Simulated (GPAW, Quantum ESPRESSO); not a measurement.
# Ca3GeO (Pm-3m): the O K absorption edge, part 3 of 4

Aim: the O K edge of Ca3GeO (Pm-3m) by two routes, a Lanczos recursion (XSpectra) and a sum over empty bands (GPAW), to see which features are robust.

Quantum ESPRESSO 7.5 and GPAW 26.7.0; core-hole supercells, plane-wave PAW LDA.

So far. Step 8 (Spectrum with XCH, O atom 5 (Quantum ESPRESSO)): The total-energy difference is 535.15 eV. One term is added: -8.83 eV, since the hole is spin-paired here and a spin-polarised one costs that much less in the free atom (computed apart). The photon energy is then 526.32 eV. The functional leaves an error in such absolute values: in the free atom LDA prices this hole 4.1 eV below PBE (computed apart), and PBE is itself good to a few eV.

## (9) Another broadening

Level of this step: X-ray absorption near-edge structure, plane-wave PAW LDA, one-electron final states by a Lanczos continued fraction (Quantum ESPRESSO).

The final state's lifetime shortens with energy, so measured features broaden above the edge; the saved Lanczos coefficients are redrawn with a width that grows.

xspectra_plot.in

```
&input_xspectra
   calculation='xanes_dipole', edge='K'
   prefix='x', outdir='tmp', xiabs=3, xe0=9.0934
   xonly_plot=.true., x_save_file='xanes.sav'
   xniter=3000, xcheck_conv=20, xerror=0.005
   xcoordcrys=.false., xepsilon(1)=1, xepsilon(2)=0, xepsilon(3)=0
/
&plot
   xnepoint=413, xemin=-10, xemax=45, terminator=.true., cut_occ_states=.true.
   gamma_mode='variable', gamma_energy(1)=4, gamma_energy(2)=25, gamma_value(1)=0.3, gamma_value(2)=2.5
/
&pseudos
   filecore='../O.wfc'
/
&cut_occ
   cut_desmooth=0.1, cut_stepl=0.05, cut_stepu=0.05, cut_ierror=1e-5
/
6 6 6 0 0 0
```

Command:

```console
$ OMP_NUM_THREADS=1 xspectra.x -in xspectra_plot.in > xspectra_plot.out
```

Numbers of over 12 decimals in the logs are rounded to 6 here.

The log of the run:

```text
     [... banner and references ...]
Reading input_file
     -------------------------------------------------------------------------

     calculation: xanes_dipole

     xonly_plot: TRUE
        => only the spectrum plot

     main plot parameters:
        cut_occ_states: TRUE
        gamma_mode:  variable
        -> first, constant up to point ( 4.00, 0.30) [eV]
        -> then, linear up to point (25.00, 2.50) [eV]
        -> finally, constant up to xemax
        xemin [eV]: -10.00
        xemax [eV]:  45.00
        xnepoint:  413
[...]
xemin [eV]: -10.00
        xemax [eV]:  45.00
        xnepoint:  413
        energy-dependent broadening parameter:
         -> first, constant up to point ( 4.00, 0.30) [eV]
         -> then, linear up to point (25.00, 2.50) [eV]
         -> finally, constant up to xemax
        Core level energy [eV]:  -543.1
         (from electron binding energy of neutral atoms in X-ray data booklet)

     Cross-section successfully written in xanes.dat

     -------------------------------------------------------------------------
                                END JOB XSpectra
     -------------------------------------------------------------------------
[key lines of the parts left out:]
Fermi level [eV]:   9.4292
```

The job ended after 3 s (1 MPI rank of Arm Neoverse V1, shared host; peak memory 0.05 GiB).

With a Lorentzian half width 0.3 eV up to 4 eV, rising linearly to 2.5 eV at 25 eV, the maxima are 0.7 eV (1.79), 3.9 eV (2.73), 6.8 eV (1.11), 13.9 eV (0.86) and 21.0 eV (0.86).

## (10) The field without a hole (GPAW)

The second program starts from its own ground state, on the same cell and functional.

scf.py

```python
import numpy as np
from ase import Atoms
from ase.parallel import parprint, paropen
from gpaw import GPAW, PW, FermiDirac, Mixer, MixerDif, setup_paths
from gpaw.test import gen
setup_paths.insert(0, '.')
gen('O', name='nch1s', xcname='LDA', corehole=(1, 0, 0), write_xml=True)
from gpaw.mpi import world
world.barrier()

atoms = Atoms('GeCa3O',
    cell=[[4.728, 0, 0],
     [0, 4.728, 0],
     [0, 0, 4.728]],
    scaled_positions=[[0, 0, 0],
     [0.5, 0, 0.5],
     [0, 0.5, 0.5],
     [0.5, 0.5, 0],
     [0.5, 0.5, 0.5]],
    pbc=True)
atoms.calc = calc = GPAW(legacy_gpaw=True, mode=PW(500, force_complex_dtype=True), xc='LDA', setups={4: 'nch1s'},
    kpts={'size': (5, 5, 5), 'gamma': True}, occupations=FermiDirac(0.05),
    charge=0, mixer=Mixer(0.1, 5, 50), maxiter=150,
    convergence={'density': 0.0001, 'eigenstates': 1e-6}, txt='scf.txt')
energy = atoms.get_potential_energy() + calc.get_reference_energy()
ef = calc.get_fermi_level()
out = dict(energy=energy, fermi=ef, forces=atoms.get_forces().tolist())
parprint(f'all-electron energy {energy:.4f} eV, Fermi level {ef:.4f} eV')
ev = np.array([[calc.get_eigenvalues(k, s) for k in range(len(calc.get_ibz_k_points()))] for s in range(calc.get_number_of_spins())])
out['homo'], out['lumo'], out['counts'] = ev[ev < ef].max(), ev[ev > ef].min(), sorted(set((ev < ef).sum((0, 2)).tolist()))
out['filled'] = (ev[:, 0] < ef).sum(1).tolist()
import json
with paropen('out.json', 'w') as f:
    json.dump(out, f)
```

Command:

```console
$ OMP_NUM_THREADS=1 mpirun -n 4 gpaw python scf.py
```

The log of the run:

```text
Input parameters:
  convergence: {density: 0.0001,
                eigenstates: 1e-06}
  kpts: {gamma: True,
         size: (5, 5, 5)}
  maxiter: 150
  mixer: {backend: pulay,
          beta: 0.1,
          method: separate,
          nmaxold: 5,
          weight: 50}
  mode: {ecut: 500.0,
         force_complex_dtype: True,
         name: pw}
  occupations: {fixmagmom: False,
                name: fermi-dirac,
[...]
2s(2) :    -0.872866     1.079797
*s    :     0.127134
2p(4) :    -0.337925     0.876472
*p    :     0.662075
*d    :     0.000000
--------------------------------

Diagonalizing with gridspacing h=0.050

state   all-electron     PAW
-------------------------------
2s:      -0.872866    -0.873954
2p:      -0.337925    -0.341740
*d:                    0.050276
*f:                    0.077289
-------------------------------
all-electron energy -114471.0182 eV, Fermi level 6.2354 eV
[key lines of the parts left out:]
Converged after 16 iterations.
Dipole moment: (-0.000000, -0.000000, -0.000000) |e|*Ang
Free energy:    -26.055223
Fermi level: 6.23536
```

The mesh shows no gap, so the system is treated as a metal and the core electron is put at the Fermi level (neutral cell).

## (11) Spectrum without a core hole, O atom 5 (GPAW)

This cheap baseline ignores the attraction of the hole: it shows the absorber's empty states as they are in the ground state. The data set with a hole of occupation 0 only carries the core orbital.

xas.py

```python
import numpy as np
from ase import Atoms
from ase.parallel import parprint, paropen
from gpaw import GPAW, PW, FermiDirac, Mixer, MixerDif, setup_paths
from gpaw.test import gen
setup_paths.insert(0, '.')
gen('O', name='nch1s', xcname='LDA', corehole=(1, 0, 0), write_xml=True)
from gpaw.mpi import world
world.barrier()

atoms = Atoms('GeCa3O',
    cell=[[4.728, 0, 0],
     [0, 4.728, 0],
     [0, 0, 4.728]],
    scaled_positions=[[0, 0, 0],
     [0.5, 0, 0.5],
     [0, 0.5, 0.5],
     [0.5, 0.5, 0],
     [0.5, 0.5, 0.5]],
    pbc=True)
atoms.calc = calc = GPAW(legacy_gpaw=True, mode=PW(500, force_complex_dtype=True), xc='LDA', setups={4: 'nch1s'},
    kpts={'size': (7, 7, 7), 'gamma': True}, occupations=FermiDirac(0.1),
    charge=0, mixer=Mixer(0.1, 5, 50), maxiter=150,
    convergence={'density': 0.0001, 'eigenstates': 1e-6}, txt='scf.txt')
energy = atoms.get_potential_energy() + calc.get_reference_energy()
ef = calc.get_fermi_level()
out = dict(energy=energy, fermi=ef, forces=atoms.get_forces().tolist())
parprint(f'all-electron energy {energy:.4f} eV, Fermi level {ef:.4f} eV')
ev = np.array([[calc.get_eigenvalues(k, s) for k in range(len(calc.get_ibz_k_points()))] for s in range(calc.get_number_of_spins())])
out['homo'], out['lumo'], out['counts'] = ev[ev < ef].max(), ev[ev > ef].min(), sorted(set((ev < ef).sum((0, 2)).tolist()))
out['filled'] = (ev[:, 0] < ef).sum(1).tolist()

from ase.units import Ha
from gpaw.xas import dipole_matrix_elements
nb = int(calc.get_number_of_electrons() / 2) + 66
top, nb = nb, nb + 8 + nb // 12
nscf = calc.fixed_density(kpts={'size': (7, 7, 7), 'gamma': True}, nbands=nb,
    convergence={'bands': top, 'eigenstates': 5e-3}, maxiter=60, txt='nscf.txt')
cell = atoms.cell.array
ops = [cell.T @ U.T @ np.linalg.inv(cell.T) for U in nscf.wfs.kd.symmetry.op_scc]
E = np.arange(-25, 34, 0.1)
fwhm = np.interp(E, [4, 25], [0.9, 3.5])
Y, X, zero, highest = 0, 0, 1e9, 1e9
for spin in range(nscf.get_number_of_spins()):
    wfs = nscf.wfs
    mine = wfs.bd.get_slice()  # this rank's bands
    A = dipole_matrix_elements(wfs.setups[4])
    eps = np.zeros((wfs.kd.nibzkpts, nb))
    d = np.zeros((3, A.shape[1], wfs.kd.nibzkpts, nb), complex)
    for kpt in wfs.kpt_u:
        if kpt.s == spin and 4 in kpt.P_ani:
            eps[kpt.k, mine] = kpt.eps_n * Ha
            d[:, :, kpt.k, mine] = (kpt.weight * wfs.nspins / 2) ** 0.5 * np.inner(A, kpt.P_ani[4])
    world.sum(eps)
    world.sum(d)
    T = np.einsum('amkn,bmkn->abkn', d, d.conj()).real
    T = sum(np.einsum('ai,ijkn,bj->abkn', R, T, R) for R in ops) / len(ops)
    empty = eps > ef
    zero, highest = min(zero, eps[empty].min()), min(highest, eps[:, top - 1].min())
    lines = [(eps, T, empty)] if spin == 0 else lines + [(eps, T, empty)]
for eps, T, empty in lines:
    f = np.einsum('aakn->akn', T).reshape(3, -1)
    x = eps.ravel() - zero
    w = np.interp(x, E, fwhm) / 2.35482
    g = np.exp(-0.5 * ((E[:, None] - x) / w) ** 2) / (w * (2 * np.pi) ** 0.5)
    Y = Y + (f * empty.ravel()) @ g.T
    X = X + (f * ~empty.ravel()) @ g.T
out.update(E=E.round(2).tolist(), xas=Y.tolist(), xes=X.tolist(), zero=zero, valid=highest - zero, nk=len(eps), nb=nb)
for i in range(0, len(E), 10):
    parprint(f'{E[i]:7.2f}', *(f'{v:10.3e}' for v in Y[:, i]))
import json
with paropen('out.json', 'w') as f:
    json.dump(out, f)
```

Command:

```console
$ OMP_NUM_THREADS=1 mpirun -n 4 gpaw python xas.py
```

The log of the run:

```text
Input parameters:
  convergence: {density: 0.0001,
                eigenstates: 1e-06}
  kpts: {gamma: True,
         size: (7, 7, 7)}
  maxiter: 150
  mixer: {backend: pulay,
          beta: 0.1,
          method: separate,
          nmaxold: 5,
          weight: 50}
  mode: {ecut: 500.0,
         force_complex_dtype: True,
         name: pw}
  occupations: {fixmagmom: False,
                name: fermi-dirac,
[...]
*p    :     0.662075
*d    :     0.000000
--------------------------------

Diagonalizing with gridspacing h=0.050

state   all-electron     PAW
-------------------------------
2s:      -0.872866    -0.873954
2p:      -0.337925    -0.341740
*d:                    0.050276
*f:                    0.077289
-------------------------------
all-electron energy -114471.0360 eV, Fermi level 6.1926 eV
[...]
32.00  6.158e-05  6.158e-05  6.158e-05
  33.00  5.938e-05  5.938e-05  5.938e-05
[key lines of the parts left out:]
Converged after 17 iterations.
Dipole moment: (-0.000000, -0.000000, -0.000000) |e|*Ang
Free energy:    -26.075052
Fermi level: 6.19264
```

The O K spectrum, O atom 5, no core hole (energy from the lowest empty level; intensity scaled to a mean of 1 over the first 20 eV):

```csv
E (eV),intensity
-2.0,0.00
-1.5,0.00
-1.0,0.00
-0.5,0.00
0.0,0.01
0.5,0.12
1.0,0.69
1.5,1.45
2.0,1.49
2.5,1.14
3.0,1.10
3.5,0.99
4.0,0.82
4.5,1.42
5.0,2.50
5.5,3.00
6.0,2.53
6.5,1.78
7.0,1.29
7.5,1.43
8.0,1.63
8.5,1.29
9.0,0.74
9.5,0.44
10.0,0.39
10.5,0.42
11.0,0.45
11.5,0.48
12.0,0.54
12.5,0.61
13.0,0.69
13.5,0.77
14.0,0.85
14.5,0.92
15.0,0.94
15.5,0.91
16.0,0.84
16.5,0.75
17.0,0.69
17.5,0.66
18.0,0.66
18.5,0.67
19.0,0.69
19.5,0.70
20.0,0.72
20.5,0.76
21.0,0.82
21.5,0.87
22.0,0.90
22.5,0.91
23.0,0.91
23.5,0.92
24.0,0.92
24.5,0.93
25.0,0.93
25.5,0.92
26.0,0.90
26.5,0.88
```

Main maxima below 24 eV (height): 1.8 eV (1.56), 5.5 eV (3.00), 8.0 eV (1.63) and 14.9 eV (0.94). 

The same matrix elements for filled bands give the O K emission of O atom 5 (ground-state approximation; energy from the lowest empty level, largest value 1):

```csv
E (eV),emission
-24.00,0.00
-23.25,0.00
-22.50,0.00
-21.75,0.00
-21.00,0.00
-20.25,0.00
-19.50,0.00
-18.75,0.00
-18.00,0.00
-17.25,0.00
-16.50,0.00
-15.75,0.00
-15.00,0.00
-14.25,0.00
-13.50,0.00
-12.75,0.00
-12.00,0.00
-11.25,0.00
-10.50,0.00
-9.75,0.00
-9.00,0.00
-8.25,0.00
-7.50,0.00
-6.75,0.00
-6.00,0.23
-5.25,0.93
-4.50,0.72
-3.75,0.06
-3.00,0.01
-2.25,0.03
-1.50,0.02
-0.75,0.01
0.00,0.00
0.75,0.00
1.50,0.00
2.25,0.00
3.00,0.00
```

Emission maxima: -5.0 eV (1.00).

## (12) Supercell without a hole, the energy reference (GPAW)

Total energies of two programs can't be mixed, so the cell and mesh of GPAW's hole run get a reference energy of their own.

Changes to scf.py since step 10:

```diff
@@ -10,14 +10,19 @@
 
-atoms = Atoms('GeCa3O',
-    cell=[[4.728, 0, 0],
-     [0, 4.728, 0],
-     [0, 0, 4.728]],
+atoms = Atoms('Ge2Ca6O2',
+    cell=[[4.728, 0, 4.728],
+     [0, 4.728, 4.728],
+     [-4.728, 0, 4.728]],
     scaled_positions=[[0, 0, 0],
      [0.5, 0, 0.5],
+     [0.5, 0, 0],
+     [0, 0, 0.5],
+     [0, 0.5, 0],
+     [0.5, 0.5, 0.5],
      [0, 0.5, 0.5],
      [0.5, 0.5, 0],
-     [0.5, 0.5, 0.5]],
+     [0.25, 0.5, 0.75],
+     [0.75, 0.5, 0.25]],
     pbc=True)
-atoms.calc = calc = GPAW(legacy_gpaw=True, mode=PW(500, force_complex_dtype=True), xc='LDA', setups={4: 'nch1s'},
-    kpts={'size': (5, 5, 5), 'gamma': True}, occupations=FermiDirac(0.05),
+atoms.calc = calc = GPAW(legacy_gpaw=True, mode=PW(500, force_complex_dtype=True), xc='LDA', setups={8: 'nch1s'},
+    kpts={'size': (5, 5, 5), 'gamma': True}, occupations=FermiDirac(0.1),
     charge=0, mixer=Mixer(0.1, 5, 50), maxiter=150,
```

Command:

```console
$ OMP_NUM_THREADS=1 mpirun -n 4 gpaw python scf.py
```

The log of the run:

```text
Input parameters:
  convergence: {density: 0.0001,
                eigenstates: 1e-06}
  kpts: {gamma: True,
         size: (5, 5, 5)}
  maxiter: 150
  mixer: {backend: pulay,
          beta: 0.1,
          method: separate,
          nmaxold: 5,
          weight: 50}
  mode: {ecut: 500.0,
         force_complex_dtype: True,
         name: pw}
  occupations: {fixmagmom: False,
                name: fermi-dirac,
[...]
2s(2) :    -0.872866     1.079797
*s    :     0.127134
2p(4) :    -0.337925     0.876472
*p    :     0.662075
*d    :     0.000000
--------------------------------

Diagonalizing with gridspacing h=0.050

state   all-electron     PAW
-------------------------------
2s:      -0.872866    -0.873954
2p:      -0.337925    -0.341740
*d:                    0.050276
*f:                    0.077289
-------------------------------
all-electron energy -228942.0825 eV, Fermi level 6.2208 eV
[key lines of the parts left out:]
Converged after 16 iterations.
Dipole moment: (-0.000000, -0.000000, 0.000000) |e|*Ang
Free energy:    -52.158952
Fermi level: 6.22077
```

Reference energy: -228942.082 eV with the cores included.

(Continued in part 4 of 4.)

[Banner, clock and machine lines of the logs are left out without a mark of their own.]

[Logs are printed without paths, hosts, clocks, repeated set-up lines and the standing remarks that a program may print on its own settings, such as how far it seeks lower states.]

[Hosts, paths, dates, database ids (printed as entryN), source tags and the programs' standing remarks are cut or masked in the printed files.]

[Lists of maxima count a maximum above −3 eV only where it reaches 4 % of the highest in the window and stands out from its surroundings by 2 % of it (1.5 % where it reaches 55 %); shoulders and weaker maxima are passed over, and of the rest the first, up to two pre-edge ones and the few strongest are named.]
